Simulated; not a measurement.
# Screening in B2O3 (P3_121), part 2 of 2

Aim: the electronic dielectric constant of B2O3 (P3_121) by perturbation theory, a sum over states and the RPA step of G0W0.

Linear response on LDA, plane waves, PAW. Known limits of the many-body steps: not at the basis limit; coarse k mesh.

So far. Step 2 (Response to a homogeneous field): One over ε∞ averages 0.35, above the quarter of exact exchange in PBE0, which should therefore fall short. Step 3 (Independent-particle spectrum): The sum gives ε∞ = 3.11 and 2.99 without local fields.

## (4) RPA screening from the G0W0 run

Now the one-shot GW correction: screening in the RPA, then the self-energy of the levels asked for. This step takes PAW set soft_1 files.

This step: G0W0 on LDA, plane waves, PAW; PAW set soft_1.

input.yaml

```yaml
crystal:
  lattice:
    - [4.3358, 0.0, 0.0]
    - [-2.1679, 3.7549129457, 0.0]
    - [0.0, 0.0, 8.3397]
  atoms:
    - { symbol: B, position: [0.3954, 0.2299, 0.2244] }
    - { symbol: B, position: [0.7701, 0.1655, 0.5577333333] }
    - { symbol: B, position: [0.8345, 0.6046, 0.8910666667] }
    - { symbol: B, position: [0.2299, 0.3954, 0.7756] }
    - { symbol: B, position: [0.1655, 0.7701, 0.4422666667] }
    - { symbol: B, position: [0.6046, 0.8345, 0.1089333333] }
    - { symbol: O, position: [0.6009, 0.1477, 0.1282] }
    - { symbol: O, position: [0.8523, 0.4532, 0.4615333333] }
    - { symbol: O, position: [0.5468, 0.3991, 0.7948666667] }
    - { symbol: O, position: [0.1477, 0.6009, 0.8718] }
    - { symbol: O, position: [0.4532, 0.8523, 0.5384666667] }
    - { symbol: O, position: [0.3991, 0.5468, 0.2051333333] }
    - { symbol: O, position: [0.1607, 0.0, 0.3333333333] }
    - { symbol: O, position: [0.0, 0.1607, 0.6666666667] }
    - { symbol: O, position: [0.8393, 0.8393, 0.0] }
kpoints:
  mp_grid: { grid: [6, 6, 2] }
hamiltonian:
  xc: lda
  pseudopotentials: { kind: paw, paw: { folder: soft_1 }, xc_functional: pbe }
scf:
  occupations: { method: fixed }
gw:
  n_empty_bands: 744
  ecut_chi: 180.0
  qp_bands: [v4, c4]
  qp_kpoints: band_edges
  screening: { model: contour_deformation }
```

Launch:

```
$ dft run input.yaml --threads 3 --pin off --max-ram 92160MiB --backend cuda --events-out ev --progress --plain --runs-dir out --devices 1 --max-vram 13GiB
```

Numbers of over 12 decimals in the logs are rounded to 6 here.

Log:

```text
GPUs: using 1 of 1 available (devices: 1).
[...]
GPU FFT provider: cuFFT
GPU libraries: cuBLAS 13.8.2, cuFFT 12.4.0, cuSOLVER 12.3.4
Crystal: 15 atoms, lattice volume = 135.775 Å³
Basis set: ecut = 420 eV, 2685 PW (Γ)
Bands: 51, of which v1, the nominal top of the filled ones, is band 36 counted from 1 (35 counted from 0)
Symmetry: 6 space group operations
[...]
k-points: 14 of 72 (time reversal used)
[...]
0    40      9.6839    -7.6514    -4.0113   -12.9217  0.8517    10.9529    10.9429  root
[...]
13    37      9.3718    -7.7294    -4.5472   -13.9666  0.8290    11.0848    11.0618  root
    13    38     10.3267    -8.0874    -4.8584   -14.7499  0.8193    12.1615    12.1308  root
    13    39     10.3267    -8.0874    -4.8584   -14.7499  0.8193    12.1615    12.1308  root
    13    40     11.4324    -9.0196    -4.8798   -15.7545  0.8113    13.3245    13.2875  root
[key lines of the parts left out:]
SCF converged after 9 iterations
Free energy (F): -5909.901060 eV
Fermi energy:    2.345244 eV
```

Run time: 87 s. Hardware: 1 × NVIDIA H100 80GB HBM3 (shared by 6 runs) with 3 threads of AMD EPYC 7R13 (Zen 3), shared host; peak memory 3 GiB; 2.4 min of CPU time.

This step gave:

```
bands summed                                 : 780
RPA ε∞ on this mesh (eigenvalues)            : 2.760, 2.820, 2.820
plane waves in the screening matrix          : 739
G0W0 gap on the mesh                         : 9.432 eV
k of the valence top                         : 0.1667, 0.3333, -0.5
k of the conduction bottom                   : 0, 0, -0.5
starting gap on the mesh                     : 6.330 eV
least direct G0W0 gap on the computed points : 9.694 eV
```

The gap on the mesh goes from 6.33 eV to 9.43 eV, a correction of +3.10 eV. Between the two edge states, bare exchange in place of the xc potential would open the gap by 11.79 eV, and correlation takes back 8.68 eV.

Mean over the mesh in bins of 0.25 1/Å. The static inverse dielectric function, diagonal by length of q+G:

length of q+G (Å⁻¹), static inverse dielectric function, diagonal and a bar from the least value:
```
     0.28      0.365 
     0.53      0.394 #
     0.78      0.430 ###
     1.01      0.471 #####
     1.26      0.520 ########
     1.51      0.569 ##########
     1.76      0.616 ############
     2.01      0.662 ###############
     2.25      0.703 #################
     2.49      0.740 ##################
     2.75      0.774 ####################
     3.00      0.804 #####################
     3.25      0.830 #######################
     3.50      0.852 ########################
     3.76      0.871 #########################
     4.00      0.886 #########################
     4.25      0.900 ##########################
     4.51      0.912 ###########################
     4.75      0.923 ###########################
     5.00      0.933 ############################
     5.25      0.942 ############################
     5.50      0.950 #############################
     5.76      0.957 #############################
     6.00      0.964 #############################
     6.25      0.969 ##############################
     6.51      0.975 ##############################
     6.76      0.979 ##############################
```

## (5) The values together

Times are wall times on 1 × NVIDIA H100 80GB HBM3 (shared by 6 runs) with 3 threads of AMD EPYC 7R13 (Zen 3), shared host, good to a factor of about two.

| method | mesh | ε∞, low | middle | high | mean | time |
| --- | --- | --- | --- | --- | --- | --- |
| perturbation theory (local fields and xc kernel) | 6×6×4 | 2.85 | 2.92 | 2.92 | 2.89 | 36 s |
| sum over states (no local fields) | 6×6×4 | 2.99 | 3.11 | 3.11 | 3.07 | 45 s |
| RPA with local fields, on the GW mesh | 6×6×2 | 2.76 | 2.82 | 2.82 | 2.80 | 87 s |

## (6) Summary of results

| Quantity | Value |
| --- | --- |
| perturbation theory (local fields and xc kernel) | 2.85, 2.92, 2.92 |
| sum over states (no local fields) | 2.99, 3.11, 3.11 |
| RPA with local fields, on the GW mesh | 2.76, 2.82, 2.82 |

What this shows: Mean Born effective charge: B1 2.49, O7 -1.66, O13 -1.65 e. The most distinct maxima of the ε₂ (xx=yy) lie at 7.0 and 16.3 eV, the highest at 7 eV. The loss function (xx=yy) has a distinct peak at 11.6 eV. The sum without local fields gives 3.07 in the mean against 2.89 by perturbation theory; local fields lower ε∞ and the xc kernel gives part of it back, though the sum also carries the error of its own mesh. The RPA values on the 6×6×2 mesh average 0.97 times those of perturbation theory (means 2.80 and 2.89). Without the xc kernel RPA should lie a little lower, as the mean does. LDA usually puts the gap too low, which tends to raise ε∞. Ions are clamped, so the lattice part of the static constant is not in these numbers.

[Paths, hosts, dates, memory and timing lines, banners, echoed tables and standing remarks are left out of the program output.]

[Logs are printed without paths, hosts, clocks, repeated set-up lines and the standing remarks that a program may print on its own settings, such as how far it seeks lower states.]

[Runs of the session that timed out or met a known fault of the program may be left out.]

[Cells called generated may have been cut or substituted from an entry of the Crystallography Open Database or the Materials Project.]

[Hosts, paths, dates, database ids (printed as entryN), source tags and the programs' standing remarks are cut or masked in the printed files.]
